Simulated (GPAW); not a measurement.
# Energy-loss spectra of BaO at finite momentum

What would EELS show for BaO at finite q? The cell comes from an older database entry, whose edges can differ from later determinations, mostly by under a per cent.

Main program and level: GPAW 26.7.0; DFT, PBE, plane-wave PAW (GPAW data sets), scalar-relativistic, RPA, finite momentum transfer.

The database entry behind the starting cell differs from later determinations by our own check (about 0.7 % short), so it need not match the best structure at ambient conditions.

**1. The structure**

It takes space group Fm-3m (No. 225, cubic). The conventional cell has a = 5.500 Å, b = 5.500 Å, c = 5.500 Å, α = 90.00°, β = 90.00°, γ = 90.00°. Nearest to Ba lie 6 O at 2.75 Å. Nearest to O lie 6 Ba at 2.75 Å. Farther neighbours and most contacts between anions are not listed.

Structure file:

```cif
data_structure
_symmetry_space_group_name_H-M 'P 1'
_symmetry_Int_Tables_number 1
_cell_length_a 3.8891
_cell_length_b 3.8891
_cell_length_c 3.8891
_cell_angle_alpha 60.000
_cell_angle_beta 60.000
_cell_angle_gamma 60.000
_cell_volume 41.59
loop_
_atom_site_label
_atom_site_type_symbol
_atom_site_fract_x
_atom_site_fract_y
_atom_site_fract_z
_atom_site_occupancy
Ba1 Ba 0.00000 0.00000 0.00000 1
O2 O 0.50000 0.50000 0.50000 1
```

**2. Bands for the response**

At the fixed density, many empty bands are solved on the mesh of the response, since the spectrum sums over them.

This step: DFT, PBE, plane-wave PAW (GPAW data sets), scalar-relativistic, bands at fixed density (GPAW 26.7.0).

Contents of nscf.py:

```python
from ase.dft.bandgap import bandgap
from gpaw import GPAW, FermiDirac

calc = GPAW('gs.gpw').fixed_density(kpts={'size': (11, 11, 11), 'gamma': True}, nbands=46, convergence={'bands': 40},
                                    occupations=FermiDirac(0.001), txt='nscf.txt')
print('gap (eV)', bandgap(calc, output=None)[0])
print('direct gap (eV)', bandgap(calc, direct=True, output=None)[0])
print('top band over the Fermi level (eV)', min(calc.get_eigenvalues(kpt=k)[39] for k in range(len(calc.get_ibz_k_points()))) - calc.get_fermi_level())
calc.write('full.gpw', mode='all')
```

The run is started by

```sh
OMP_NUM_THREADS=1 python nscf.py
```

Numbers of over 12 decimals in the logs are rounded to 6 here.

The program printed:

```text
Diagonalizing LCAO Hamiltonian
Converting LCAO to pw mode
convergence criteria:
- Maximum integral of absolute [eigenst]ate change: 4e-08 eV^2 / valence electron
maximum number of iterations: 150

SCF iterations
|iter     |      energy | eigst |  dens |
|iter:   1||             | +3.80 |       |
|iter:   2||             | +2.51 |       |
|iter:   3||             | +1.50 |       |
[...]
|iter:  11||             | -6.17 |       |
|iter:  12||             | -6.93 |       |
|iter:  13||             | -7.51c|       |
SCF steps: 13
  __  _  _
 | _ |_)|_||  |
 |__||  | ||/\| - 26.7.0

Versions:
  Python: 3.12.14
  ASE:    3.29.0
  Numpy:  2.5.5
  Scipy:  1.18.1
  Libxc:  7.0.0

Input parameters:
  mode=PW(ecut=500.0),
  convergence={'bands': 40},
  gpts=array([21, 21, 21]),
  kpts=MonkhorstPack(size=(11, 11, 11), gamma=True),
  maxiter=150,
  nbands=46,
  occupations=Occupations(name='fermi-dirac', width=0.001, fixmagmom=False),
  parallel={},
  xc=XC(name='PBE')

--- standard output ---
gap (eV) 1.979294
direct gap (eV) 2.067425
top band over the Fermi level (eV) 38.340307
```

Elapsed: 80 s, on 1 thread of Arm Neoverse V1, shared host; peak memory 0.19 GiB.

Read-outs, printed or worked out from the files:

```
gap on the k-mesh      : 1.979 eV
direct gap on the mesh : 2.067 eV
```

**3. Loss at finite momentum**

At finite momentum transfer the loss function −Im 1/ε shows plasmons and single-particle transitions.

This step: DFT, PBE, plane-wave PAW (GPAW data sets), scalar-relativistic, RPA, finite momentum transfer (GPAW 26.7.0).

Contents of eels.py:

```python
import numpy as np
from gpaw.response.df import DielectricFunction

df = DielectricFunction('full.gpw', frequencies={'type': 'nonlinear', 'domega0': 0.03, 'omega2': 8},
                        ecut=50,
                        eta=0.15,
                        nbands=40,
                        txt='df.txt')
for i, q_c in enumerate([[0.0909090909, 0.0000000000, 0.0000000000], [0.1818181818, 0.0000000000, 0.0000000000], [0.2727272727, 0.0000000000, 0.0000000000], [0.3636363636, 0.0000000000, 0.0000000000], [0.4545454545, 0.0000000000, 0.0000000000]]):
    df.get_eels_spectrum(xc='RPA', q_c=np.array(q_c), filename=f'eels_{i}.csv')
```

The run is started by

```sh
OMP_NUM_THREADS=1 python eels.py
```

The program printed:

```text
Using integrator: PointIntegrator
NonLinearFrequencyDescriptor(from 0.000 to 70.275 eV, 506 points)
Nonperiodic BCs:  [False False False]
Using integrator: PointIntegrator
NonLinearFrequencyDescriptor(from 0.000 to 70.275 eV, 506 points)
Nonperiodic BCs:  [False False False]

Calculating chi0 body with:
    Ground state adapter containing:
    Number of spins: 1
    Number of kpoints: 1331
    Number of irreducible kpoints: 56
    Number of completely occupied states: 8
    Number of partially occupied states: 8

    Linear response parametrization:
    q_c: [0.0909090909, 0.0, 0.0]
    Number of frequency points: 506
    Planewave cutoff: 50.0
    Number of bands: 40
    Number of planewaves: 27
    Broadening (eta): 0.15

Integrating chi0 body.

Symmetries of q_c:
    Direct symmetries (Uq -> q): 6
    Indirect symmetries (TUq -> q): 0
In total 6 allowed symmetries.

286 groups of equivalent kpoints. 78.512397% reduction.

Integral kind: spectral function
```

Wall time 93 s (1 thread); peak memory 0.25 GiB.

Numbers from this step:

```
centre of weight of the strongest loss peak in the window : 27.29 eV
```

The loss function −Im 1/ε(q,E) has structure finer than the step of the table below, so its rows give means over 1 eV, whole bins alone (the curve runs from 0 to 36 eV). Peaks (eV: height): q = 0.18 Å⁻¹ 11.0: 0.982, 25.1: 1.66, 26.9: 1.86, 32.3: 1.08; q = 0.36 Å⁻¹ 11.2: 0.938, 25.1: 1.59, 27.8: 1.78, 32.3: 1.10; q = 0.54 Å⁻¹ 11.3: 0.879, 25.0: 1.42, 27.8: 1.67; q = 0.72 Å⁻¹ 11.4: 0.742, 27.6: 1.50, 32.1: 1.15; q = 0.90 Å⁻¹ 24.8: 1.07, 28.0: 1.33, 30.5: 1.17, 32.1: 1.11.

The momentum lies along (-0.58, 0.58, 0.58). Loss function −Im 1/ε(q,E) against energy loss; means over each step:

| energy loss (eV) | q = 0.18 Å⁻¹ | q = 0.36 Å⁻¹ | q = 0.54 Å⁻¹ | q = 0.72 Å⁻¹ | q = 0.90 Å⁻¹ |
| --- | --- | --- | --- | --- | --- |
| 1 | 0.00168 | 0.00145 | 0.00124 | 0.00109 | 9.9e-4 |
| 2 | 0.0101 | 0.00558 | 0.00334 | 0.00262 | 0.00231 |
| 3 | 0.0366 | 0.0331 | 0.0211 | 0.00972 | 0.00566 |
| 4 | 0.0459 | 0.0447 | 0.0460 | 0.0420 | 0.0352 |
| 5 | 0.0641 | 0.0655 | 0.0665 | 0.0793 | 0.0907 |
| 6 | 0.0868 | 0.0882 | 0.0976 | 0.100 | 0.0993 |
| 7 | 0.136 | 0.132 | 0.124 | 0.124 | 0.132 |
| 8 | 0.185 | 0.169 | 0.164 | 0.158 | 0.151 |
| 9 | 0.306 | 0.324 | 0.322 | 0.307 | 0.269 |
| 10 | 0.477 | 0.438 | 0.404 | 0.366 | 0.327 |
| 11 | 0.854 | 0.797 | 0.703 | 0.592 | 0.480 |
| 12 | 0.384 | 0.378 | 0.365 | 0.363 | 0.355 |
| 13 | 0.393 | 0.375 | 0.338 | 0.290 | 0.253 |
| 14 | 0.398 | 0.409 | 0.417 | 0.405 | 0.361 |
| 15 | 0.361 | 0.365 | 0.360 | 0.343 | 0.312 |
| 16 | 0.405 | 0.377 | 0.344 | 0.318 | 0.284 |
| 17 | 0.446 | 0.434 | 0.399 | 0.350 | 0.300 |
| 18 | 0.427 | 0.395 | 0.361 | 0.346 | 0.326 |
| 19 | 0.411 | 0.422 | 0.412 | 0.396 | 0.379 |
| 20 | 0.446 | 0.444 | 0.423 | 0.396 | 0.363 |
| 21 | 0.345 | 0.328 | 0.310 | 0.300 | 0.290 |
| 22 | 0.369 | 0.383 | 0.420 | 0.461 | 0.499 |
| 23 | 0.681 | 0.701 | 0.739 | 0.736 | 0.709 |
| 24 | 0.964 | 0.960 | 0.955 | 0.935 | 0.886 |
| 25 | 1.47 | 1.40 | 1.27 | 1.14 | 1.00 |
| 26 | 1.38 | 1.31 | 1.20 | 1.07 | 0.951 |
| 27 | 1.73 | 1.58 | 1.42 | 1.25 | 1.09 |
| 28 | 1.70 | 1.65 | 1.57 | 1.43 | 1.26 |
| 29 | 1.29 | 1.26 | 1.22 | 1.14 | 1.03 |
| 30 | 1.25 | 1.26 | 1.26 | 1.19 | 1.10 |
| 31 | 0.932 | 0.964 | 1.01 | 1.02 | 0.971 |
| 32 | 0.991 | 1.03 | 1.07 | 1.07 | 1.04 |
| 33 | 0.924 | 0.926 | 0.939 | 0.933 | 0.923 |
| 34 | 0.812 | 0.813 | 0.843 | 0.863 | 0.871 |
| 35 | 0.811 | 0.844 | 0.886 | 0.896 | 0.900 |

**4. Outcome**

| Item | Value |
| --- | --- |
| centre of weight of the strongest loss peak in the window (loss at finite momentum, q = 0.18 per Å) | 27.3 eV |

At q = 0.18 Å⁻¹ the loss function has distinct maxima near 25.2 eV, 26.9 eV, 27.9 eV and 32.4 eV. Heights and fine structure depend on the k-mesh and the broadening typed. Spin-orbit coupling is left out although heavy atoms are present. The window ends at 36 eV, and stronger loss can lie above it. Excitons are missing, and the PBE gap sets the onset of loss too low as a rule.

[Machine, clock and banner lines and Python warnings are left out of the logs.]

[Logs are printed without paths, hosts, clocks, repeated set-up lines and the standing remarks that a program may print on its own settings, such as how far it seeks lower states.]

[Hosts, paths, dates, database ids (printed as entryN), source tags and the programs' standing remarks are cut or masked in the printed files.]
